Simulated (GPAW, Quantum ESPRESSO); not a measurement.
# Near-edge structure at the Si K edge of SiOs (Pm-3m), part 2 of 4

Aim: the Si K edge of SiOs (Pm-3m) by two routes, a Lanczos recursion (XSpectra) and a sum over empty bands (GPAW), to see which features are robust.

Quantum ESPRESSO 7.5 and GPAW 26.7.0; core-hole supercells, plane-wave PAW LDA.

So far. Step 2 (The field without a hole (Quantum ESPRESSO)): On this mesh the highest filled and lowest empty levels lie 0.32 eV apart, but the smearing tails reach them, so the set-up went on as for a metal, with the excited electron kept in a neutral cell. Step 3 (Spectrum without a core hole, Si atom 2 (Quantum …): Main maxima below 24 eV (height): 1.5 eV (0.82), 3.5 eV (0.90), 6.7 eV (2.14), 10.8 eV (1.35), 13.0 eV (1.26) and 15.0 eV (1.12). A K edge sees empty p states on the absorber.

**6. The atom with a core hole (Quantum ESPRESSO)**

Level of this step: all-electron atom with a core hole and its PAW potential, LDA, scalar-relativistic (Quantum ESPRESSO).

The frozen core must hold the hole, so the absorber gets a data set of its own.

Input file Si.lda-nl-kjpaw-1sch.ld1.in:

```
&input
   title='Si', zed=14., rel=1, iswitch=3, dft='PZ',
   config='1s1 2s2 2p6 3s2 3p3 3d-1'
/
&inputp
   file_pseudopw='Si.lda-nl-kjpaw-1sch.UPF', author='',
   lpaw=.true.,
   pseudotype=3,
   lloc=2,
   which_augfun='PSQ',
   rmatch_augfun_nc=.true.,
   nlcc=.true.,
   new_core_ps=.true.,
   rcore=1.4,
   tm=.true.,
   zval=5,
   lgipaw_reconstruction=.true., use_paw_as_gipaw=.true.
/
5
3S  1  0  2.00  0.00  1.60  1.80  0.0
3S  1  0  0.00  6.00  1.60  1.80  0.0
3P  2  1  3.00  0.00  1.60  1.80  0.0
3P  2  1  0.00  6.00  1.60  1.80  0.0
3D  3  2  0.00  0.10  1.70  1.70  0.0
```

On the command line:

```console
$ ld1.x < Si.lda-nl-kjpaw-1sch.ld1.in > Si.lda-nl-kjpaw-1sch.ld1.out
```

The program printed:

```text
     [... banner and references ...]
PAW data will be used for GIPAW calculation
     --------------------------- All-electron run ----------------------------

     Si
     scalar relativistic calculation

     atomic number is 14.00
     dft =PZ   lsd =0 sic =0 latt =0  beta=0.20 tr2=1.0E-14
     Exchange-correlation= PZ
                           (   1   1   0   0   0   0   0)
     mesh =1141 r(mesh) = 100.57892 a.u. xmin = -7.00 dx = 0.01250
     1 Ry =  13.60569312 eV, c = 137.03599908

     n l     nl                  e(Ry)          e(Ha)          e(eV)
     1 0     1S 1( 1.00)      -141.0362       -70.5181     -1918.8949
     2 0     2S 1( 2.00)       -12.1301        -6.0651      -165.0387
     2 1     2P 1( 6.00)        -9.1984        -4.5992      -125.1511
[...]
final scf error:  8.8E-15 reached in  24 iterations

     Etot =    -442.115828 Ry,    -221.057914 Ha,   -6015.292279 eV

     Ekin =     442.298512 Ry,     221.149256 Ha,    6017.777820 eV
     Encl =   -1080.631303 Ry,    -540.315652 Ha,  -14702.737894 eV
     Eh   =     228.824103 Ry,     114.412052 Ha,    3113.310529 eV
     Exc  =     -32.607140 Ry,     -16.303570 Ha,    -443.642735 eV

     normalization and overlap integrals

     s(1S/1S) =  1.000000  <r> =   0.1093  <r2> =    0.0160  r(max) =   0.0714
     s(1S/2S) = -0.000842
     s(1S/3S) = -0.000252
     s(2S/2S) =  1.000000  <r> =   0.5380  <r2> =    0.3451  r(max) =   0.4321
     s(2S/3S) = -0.000132
     s(2P/2P) =  1.000000  <r> =   0.4881  <r2> =    0.2989  r(max) =   0.3538
     s(2P/3P) = -0.000094
     s(3S/3S) =  1.000000  <r> =   1.9392  <r2> =    4.3869  r(max) =   1.6055
     s(3P/3P) =  1.000000  <r> =   2.3588  <r2> =    6.7038  r(max) =   1.8193

[...]
final scf error:  8.8E-15 reached in  24 iterations

     Etot =    -442.115828 Ry,    -221.057914 Ha,   -6015.292279 eV

     Ekin =     442.298512 Ry,     221.149256 Ha,    6017.777820 eV
     Encl =   -1080.631303 Ry,    -540.315652 Ha,  -14702.737894 eV
     Eh   =     228.824103 Ry,     114.412052 Ha,    3113.310529 eV
     Exc  =     -32.607140 Ry,     -16.303570 Ha,    -443.642735 eV

     normalization and overlap integrals

     s(1S/1S) =  1.000000  <r> =   0.1093  <r2> =    0.0160  r(max) =   0.0714
     s(1S/2S) = -0.000842
     s(1S/3S) = -0.000252
     s(2S/2S) =  1.000000  <r> =   0.5380  <r2> =    0.3451  r(max) =   0.4321
     s(2S/3S) = -0.000132
     s(2P/2P) =  1.000000  <r> =   0.4881  <r2> =    0.2989  r(max) =   0.3538
     s(2P/3P) = -0.000094
     s(3S/3S) =  1.000000  <r> =   1.9392  <r2> =    4.3869  r(max) =   1.6055
     s(3P/3P) =  1.000000  <r> =   2.3588  <r2> =    6.7038  r(max) =   1.8193

     ------------------------ End of All-electron run ------------------------

     ---------------------- Testing the pseudopotential ----------------------

     Si
     scalar relativistic calculation

     atomic number is 14.00   valence charge is  5.00
     dft = SLA  PZ   NOGX NOGC   lsd =0 sic =0 latt =0  beta=0.20 tr2=1.0E-14
     mesh =1141 r(mesh) = 100.57892 xmin = -7.00 dx = 0.01250

     n l     nl             e AE (Ry)        e PS (Ry)    De AE-PS (Ry)
     1 0     3S   1( 2.00)       -0.98362       -0.98362        0.00000
     2 1     3P   1( 3.00)       -0.42002       -0.42002        0.00000

     eps = 3.6E-15  iter =  3

     Etot =    -442.115828 Ry,    -221.057914 Ha,   -6015.292279 eV
     Etotps =   -41.682203 Ry,     -20.841102 Ha,    -567.115268 eV

     Ekin =      17.161726 Ry,       8.580863 Ha,     233.497181 eV
     Encl =     -36.623088 Ry,     -18.311544 Ha,    -498.282502 eV
     Ehrt =      10.386297 Ry,       5.193148 Ha,     141.312765 eV
     Ecxc =     -32.607138 Ry,     -16.303569 Ha,    -443.642712 eV
     (Ecc =      -1.337259 Ry,      -0.668629 Ha,     -18.194332 eV)

     ---------------------- End of pseudopotential test ----------------------
```

Elapsed: 0.61 s, on 1 MPI rank of Arm Neoverse V2, shared host; peak memory 0.12 GiB.

Removing the core electron and adding it to the valence shell costs the free atom 1843.9 eV.

**7. Supercell with XCH, Si atom 2 (Quantum ESPRESSO)**

The holes are 5.9 Å apart. The excited electron is kept in the cell, where it fills the lowest empty states and screens the hole.

Input file scf.in:

```
&control
   calculation='scf', prefix='x', pseudo_dir='../pp', outdir='tmp', tprnfor=.true.
/
&system
   ibrav=0, nat=16, ntyp=3, nbnd=100
   ecutwfc=54, ecutrho=300
   occupations='smearing', smearing='mv', degauss=0.015
/
&electrons
   conv_thr=1.6e-07, electron_maxstep=120
   mixing_beta=0.5
/
ATOMIC_SPECIES
Os 1.0 Os.lda-spn-kjpaw.UPF
Si0 1.0 Si.lda-nl-kjpaw-1sch.UPF
Si 1.0 Si.lda-nl-kjpaw.UPF
CELL_PARAMETERS angstrom
  5.87557800 0.00000000 0.00000000
  0.00000000 5.87557800 0.00000000
  0.00000000 0.00000000 5.87557800
ATOMIC_POSITIONS crystal
Os   0.00000000 0.00000000 0.00000000
Os   0.00000000 0.00000000 0.50000000
Os   0.00000000 0.50000000 0.00000000
Os   0.50000000 0.00000000 0.00000000
Os   0.00000000 0.50000000 0.50000000
Os   0.50000000 0.00000000 0.50000000
Os   0.50000000 0.50000000 0.00000000
Os   0.50000000 0.50000000 0.50000000
Si0  0.25000000 0.25000000 0.25000000
Si   0.25000000 0.25000000 0.75000000
Si   0.25000000 0.75000000 0.25000000
Si   0.75000000 0.25000000 0.25000000
Si   0.25000000 0.75000000 0.75000000
Si   0.75000000 0.25000000 0.75000000
Si   0.75000000 0.75000000 0.25000000
Si   0.75000000 0.75000000 0.75000000
K_POINTS automatic
5 5 5 0 0 0
```

On the command line:

```console
$ OMP_NUM_THREADS=1 mpirun --oversubscribe --bind-to none -np 4 pw.x -nk 4 -in scf.in > scf.out
```

The program printed:

```text
     [... banner and references ...]
[banner, memory and clock lines left out]
using ibrav=0 with symmetry is DISCOURAGED, use correct ibrav instead

     G-vector sticks info

     bravais-lattice index     =            0
     lattice parameter (alat)  =      11.1032  a.u.
     unit-cell volume          =    1368.8265 (a.u.)^3
     number of atoms/cell      =           16
     number of atomic types    =            3
     number of electrons       =       161.00
     number of Kohn-Sham states=          100
     kinetic-energy cutoff     =      54.0000  Ry
     charge density cutoff     =     300.0000  Ry
     scf convergence threshold =      1.6E-07
     mixing beta               =       0.5000
     number of iterations used =            8  plain     mixing
     Exchange-correlation= SLA  PZ   NOGX NOGC
                           (   1   1   0   0   0   0   0)

     celldm(1)=  11.103233  celldm(2)=   0.000000  celldm(3)=   0.000000
     celldm(4)=   0.000000  celldm(5)=   0.000000  celldm(6)=   0.000000

     crystal axes: (cart. coord. in units of alat)
               a(1) = (   1.000000   0.000000   0.000000 )
               a(2) = (   0.000000   1.000000   0.000000 )
               a(3) = (   0.000000   0.000000   1.000000 )

     reciprocal axes: (cart. coord. in units 2 pi/alat)
               b(1) = (  1.000000  0.000000  0.000000 )
               b(2) = (  0.000000  1.000000  0.000000 )
               b(3) = (  0.000000  0.000000  1.000000 )

     PseudoPot. #1 for Os:     Pseudo is Projector augmented-wave + core cor, Zval = 16.0

     PseudoPot. #2 for Si:     Pseudo is Projector augmented-wave + core cor, Zval =  5.0

[...]
ethr =  6.38E-10,  avg # of iterations =  2.3

     End of self-consistent calculation

          k = 0.0000 0.0000 0.0000 (  9093 PWs)   bands (ev):

   -65.6790 -65.6675 -65.6675 -65.6675 -65.6564 -65.6564 -65.6564 -65.6452
   -25.2453 -25.2145 -25.2145 -25.2004 -25.2004 -25.2004 -25.1793 -25.1793
   -25.1793 -25.1585 -25.1585 -25.1585 -24.9482 -24.9482 -24.9482 -24.9338
[...]
22.0970  22.2040  22.2040  22.2040  22.2434  22.2434  22.5355  22.5355
    22.5355  22.9318  22.9318  22.9318  23.7843  24.3201  24.3201  24.3201
    24.6699  24.6700  25.5953  25.5953

     [... bands of 9 further k-points ...]

     the Fermi energy is    20.9601 ev

!    total energy              =   -6866.19591428 Ry
     total all-electron energy =   -280401.165040 Ry
     estimated scf accuracy    <       0.00000011 Ry
     smearing contrib. (-TS)   =      -0.00119781 Ry
     internal energy E=F+TS    =   -6866.19471647 Ry

     The total energy is F=E-TS. E is the sum of the following terms:
     one-electron contribution =    -298.26274970 Ry
     hartree contribution      =     270.04545179 Ry
     xc contribution           =    -344.87265830 Ry
     ewald contribution        =   -1268.98545199 Ry
     one-center paw contrib.   =   -5224.11930827 Ry

     convergence has been achieved in   8 iterations

     Forces acting on atoms (cartesian axes, Ry/au):

     atom    1 type  1   force =     0.00291364    0.00291364    0.00291364
     atom    2 type  1   force =     0.00291364    0.00291364   -0.00291364
     atom    3 type  1   force =     0.00291364   -0.00291364    0.00291364
[...]
atom   15 type  3   force =     0.00000000    0.00000000    0.00000000
     atom   16 type  3   force =     0.00000000    0.00000000    0.00000000

     Total force =     0.014274     Total SCF correction =     0.001504
     SCF correction compared to forces is large: reduce conv_thr to get better values

     XML data file, charge density, pseudopotentials, collected wavefunctions
```

Run time: 63 s. Hardware: 4 MPI ranks; peak memory 0.31 GiB; 4.2 min of CPU time.

Energy with the hole: -3815052.203 eV, cores included.

**8. Spectrum with XCH, Si atom 2 (Quantum ESPRESSO)**

The Lanczos recursion gives the spectrum without computing empty bands; each polarisation needs a run of its own on the full k mesh. xe0 is set between filled and empty states, and states below it are cut, here at the Fermi level, which holds the excited electron. The file of filecore holds the core orbital, taken from the hole-free data set.

Input file xspectra.in:

```
&input_xspectra
   calculation='xanes_dipole', edge='K'
   prefix='x', outdir='tmp', xiabs=2, xe0=20.9601
   xonly_plot=.false., x_save_file='xanes.sav'
   xniter=3000, xcheck_conv=20, xerror=0.005
   xcoordcrys=.false., xepsilon(1)=1, xepsilon(2)=0, xepsilon(3)=0
/
&plot
   xnepoint=413, xemin=-10, xemax=45, terminator=.true., cut_occ_states=.true.
   xgamma=0.4
/
&pseudos
   filecore='../Si.wfc'
/
&cut_occ
   cut_desmooth=0.1, cut_stepl=0.05, cut_stepu=0.05, cut_ierror=1e-5
/
5 5 5 0 0 0
```

On the command line:

```console
$ OMP_NUM_THREADS=1 mpirun --oversubscribe --bind-to none -np 4 xspectra.x -nk 4 -in xspectra.in > xspectra.out
```

The program printed:

```text
     [... banner and references ...]
Reading input_file

     calculation: xanes_dipole

     xepsilon  [cartesian coordinates]:   1.000000   0.000000   0.000000

     xonly_plot: FALSE
        => complete calculation: Lanczos + spectrum plot

     filecore (core-wavefunction file): ../Si.wfc

     main plot parameters:
        cut_occ_states: TRUE
        gamma_mode:  constant
        -> using xgamma [eV]:  0.40
        xemin [eV]: -10.00
        xemax [eV]:  45.00
        xnepoint:  413
        xe0 [eV]:  20.960100 (energy zero read in input file)

     WARNING: variable ef_r is obsolete

                      Reading SCF save directory: x.save

     tmp/x.save/

     Exchange-correlation= PZ
                           (   1   1   0   0   0   0   0)

     G-vector sticks info

                           Getting the Fermi energy

     From SCF save directory:
        ehomo [eV]:   21.2952 (highest occupied level)
        elumo [eV]:   21.3402 (lowest occupied level)
        ef    [eV]:   21.2952

     -> ef (in eV) will be written in x_save_file

                           Energy zero of the spectrum

     -> ef will NOT be used as energy zero of the spectrum
       (because xe0 read in input file)

     G-vector sticks info

     bravais-lattice index     =            0
     lattice parameter (alat)  =      11.1032  a.u.
     unit-cell volume          =    1368.8265 (a.u.)^3
     number of atoms/cell      =           16
     number of atomic types    =            3
     number of electrons       =       161.00
     number of Kohn-Sham states=          100
     kinetic-energy cutoff     =      54.0000  Ry
     charge density cutoff     =     300.0000  Ry
     Exchange-correlation= PZ
                           (   1   1   0   0   0   0   0)

     celldm(1)=  11.103233  celldm(2)=   0.000000  celldm(3)=   0.000000
     celldm(4)=   0.000000  celldm(5)=   0.000000  celldm(6)=   0.000000

     crystal axes: (cart. coord. in units of alat)
               a(1) = (   1.000000   0.000000   0.000000 )
               a(2) = (   0.000000   1.000000   0.000000 )
               a(3) = (   0.000000   0.000000   1.000000 )

     reciprocal axes: (cart. coord. in units 2 pi/alat)
               b(1) = (  1.000000  0.000000  0.000000 )
               b(2) = (  0.000000  1.000000  0.000000 )
               b(3) = (  0.000000  0.000000  1.000000 )

     PseudoPot. #1 for Os:     Pseudo is Projector augmented-wave + core cor, Zval = 16.0

     PseudoPot. #2 for Si:     Pseudo is Projector augmented-wave + core cor, Zval =  5.0

     PseudoPot. #3 for Si:     Pseudo is Projector augmented-wave + core cor, Zval =  4.0

     atomic species   valence    mass     pseudopotential
     Os               16.00     1.00000     Os( 1.00)
     Si0               5.00     1.00000     Si( 1.00)
     Si                4.00     1.00000     Si( 1.00)

     48 Sym. Ops., with inversion, found

   Cartesian axes

     site n.     atom                  positions (alat units)
         1        Os     tau(   1) = (   0.0000000   0.0000000   0.0000000  )
         2        Os     tau(   2) = (   0.0000000   0.0000000   0.5000000  )
         3        Os     tau(   3) = (   0.0000000   0.5000000   0.0000000  )
         4        Os     tau(   4) = (   0.5000000   0.0000000   0.0000000  )
         5        Os     tau(   5) = (   0.0000000   0.5000000   0.5000000  )
         6        Os     tau(   6) = (   0.5000000   0.0000000   0.5000000  )
         7        Os     tau(   7) = (   0.5000000   0.5000000   0.0000000  )
         8        Os     tau(   8) = (   0.5000000   0.5000000   0.5000000  )
         9        Si0    tau(   9) = (   0.2500000   0.2500000   0.2500000  )
        10        Si     tau(  10) = (   0.2500000   0.2500000   0.7500000  )
        11        Si     tau(  11) = (   0.2500000   0.7500000   0.2500000  )
        12        Si     tau(  12) = (   0.7500000   0.2500000   0.2500000  )
        13        Si     tau(  13) = (   0.2500000   0.7500000   0.7500000  )
        14        Si     tau(  14) = (   0.7500000   0.2500000   0.7500000  )
        15        Si     tau(  15) = (   0.7500000   0.7500000   0.2500000  )
        16        Si     tau(  16) = (   0.7500000   0.7500000   0.7500000  )

     number of k points=   125  Marzari-Vanderbilt smearing, width (Ry)=  0.0150

     Number of k-points >= 100: set verbosity='high' to print them.

     Dense  grid:   120041 G-vectors     FFT dimensions: (  64,  64,  64)

     Smooth grid:    73223 G-vectors     FFT dimensions: (  54,  54,  54)

     The potential is recalculated from file :
     tmp/x.save/charge-density

     Starting wfcs are  112 atomic wfcs
     Checking if some PAW data can be deallocated...

               Reading core wavefunction file for the absorbing atom

     ../Si.wfc successfully read

                              Attributing the PAW radii
                     for the absorbing atom [units: Bohr radius]

        PAW proj 1: r_paw(l= 0)= 2.70  (1.5*r_cut)
        PAW proj 2: r_paw(l= 0)= 2.70  (1.5*r_cut)
        PAW proj 3: r_paw(l= 1)= 2.70  (1.5*r_cut)
        PAW proj 4: r_paw(l= 1)= 2.70  (1.5*r_cut)

        NB: The calculation will not necessary use all these r_paw values.
            - For a edge in the electric-dipole approximation,
              only the r_paw(l=1) values are used.
            - For a K edge in the electric-quadrupole approximation,
              only the r_paw(l=2) values are used.

            - For a L2 or L3 edge in the electric-quadrupole approximation,

              all projectors (s, p and d) are used.

                          Starting XANES calculation
                     in the electric dipole approximation

     Method of calculation based on the Lanczos recursion algorithm
        - STEP 1: Construction of a kpoint-dependent Lanczos basis,
          in which the Hamiltonian is tridiagonal (each 'iter'
          corresponds to the calculation of one more Lanczos vector)
        - STEP 2: Calculation of the cross-section as a continued fraction
          averaged over the k-points.

     ... Begin STEP 1 ...

        Radial transition matrix element(s) used in the calculation of the
        initial vector of the Lanczos basis (|tilde{phi}_abs> normalized)
        | For PAW proj. (l=1) #1: radial matrix element =   0.024039362
        | For PAW proj. (l=1) #2: radial matrix element =   0.035418476

NB: the    32 k-point are not all listed below because npool=  4
        |-------------------------------------------------------------
        ! k-point #     1:  ( 0.0000,  0.0000,  0.0000),  0.0160,   1
        |-------------------------------------------------------------
 okvan= T
        |   Norm of the initial Lanczos vector: 0.27896819E-01
        |   Estimated error at iter     20:   1.01040748
        |   Estimated error at iter     40:   0.97673559
        |   Estimated error at iter     60:   0.89934286
        |   Estimated error at iter     80:   1.08042147
        |   Estimated error at iter    100:   0.65483620
[...]
!   => CONVERGED at iter    200 with error=  0.00131848
        |-------------------------------------------------------------
        ! k-point #     2:  ( 0.0000,  0.0000,  0.2000),  0.0160,   1
        |-------------------------------------------------------------
 okvan= T
        |   Norm of the initial Lanczos vector: 0.27896874E-01
[...]
!   => CONVERGED at iter    440 with error=  0.00300780
        |-------------------------------------------------------------
     [... 29 further k-points ...]
        ! k-point #    32:  ( 0.2000,  0.2000,  0.2000),  0.0160,   1
        |-------------------------------------------------------------
 okvan= T
        |   Norm of the initial Lanczos vector: 0.27896934E-01
[...]
|   Estimated error at iter    740:   0.00979331
        |   Estimated error at iter    760:   0.00808212
        |   Estimated error at iter    780:   0.00581270
        !   => CONVERGED at iter    800 with error=  0.00455151

     Results of STEP 1 successfully written in x_save_file
     x_save_file name:
     ->  xanes.sav
     x_save_file version:  2

     ... End STEP 1 ...

     ... Begin STEP 2 ...

     The spectrum is calculated using the following parameters:
        xe0 [eV]:   20.9601
        the occupied states are elimintate from the spectrum
        xemin [eV]: -10.00
        xemax [eV]:  45.00
        xnepoint:  413
        constant broadening parameter [eV]:    0.400
        Core level energy [eV]:  -1839.
         (from electron binding energy of neutral atoms in X-ray data booklet)

     Cross-section successfully written in xanes.dat

     ... End STEP 2 ...

                                END JOB XSpectra
```

The job ended after 4.8 min (4 MPI ranks; peak memory 0.17 GiB).

The Si K spectrum, Si atom 2, excited-electron core hole (neutral cell) (energy from the energy zero of the input (xe0, at the border of filled and empty states); intensity scaled to a mean of 1 over the first 20 eV; the points at xe0, where the cut of filled states can leave a spike, are interpolated):

```tsv
E (eV)	intensity
-2.0	0.08
-1.0	0.14
0.0	0.54
1.0	1.39
2.0	1.33
3.0	1.26
4.0	1.73
5.0	1.84
6.0	1.69
7.0	1.11
8.0	0.69
9.0	1.01
10.0	1.12
11.0	0.87
12.0	1.13
13.0	0.88
14.0	0.74
15.0	0.78
16.0	0.63
17.0	0.66
18.0	0.46
19.0	0.38
20.0	0.29
21.0	0.32
22.0	0.60
23.0	0.90
24.0	1.27
25.0	1.19
26.0	1.29
27.0	1.02
28.0	0.91
29.0	1.26
30.0	0.96
31.0	1.02
32.0	0.93
```

Main maxima below 24 eV (height): 1.2 eV (1.50), 2.5 eV (1.42), 5.0 eV (1.85), 6.0 eV (1.69), 11.9 eV (1.14) and 23.8 eV (1.30). 

The total-energy difference is 1844.51 eV. One term is added: -14.86 eV, since the hole is spin-paired here and a spin-polarised one costs that much less in the free atom (computed apart). The photon energy is then 1829.65 eV. The tabulated edge of the element is 1839 eV. The functional leaves an error in such absolute values: in the free atom LDA prices this hole 7.8 eV below PBE (computed apart), and PBE is itself good to a few eV.

[end of part 2 of 4]

[Banner, clock and machine lines of the logs are left out without a mark of their own.]

[Logs are printed without paths, hosts, clocks, repeated set-up lines and the standing remarks that a program may print on its own settings, such as how far it seeks lower states.]

[Hosts, paths, dates, database ids (printed as entryN), source tags and the programs' standing remarks are cut or masked in the printed files.]

[Lists of maxima count a maximum above −3 eV only where it reaches 4 % of the highest in the window and stands out from its surroundings by 2 % of it (1.5 % where it reaches 55 %); shoulders and weaker maxima are passed over, and of the rest the first, up to two pre-edge ones and the few strongest are named.]
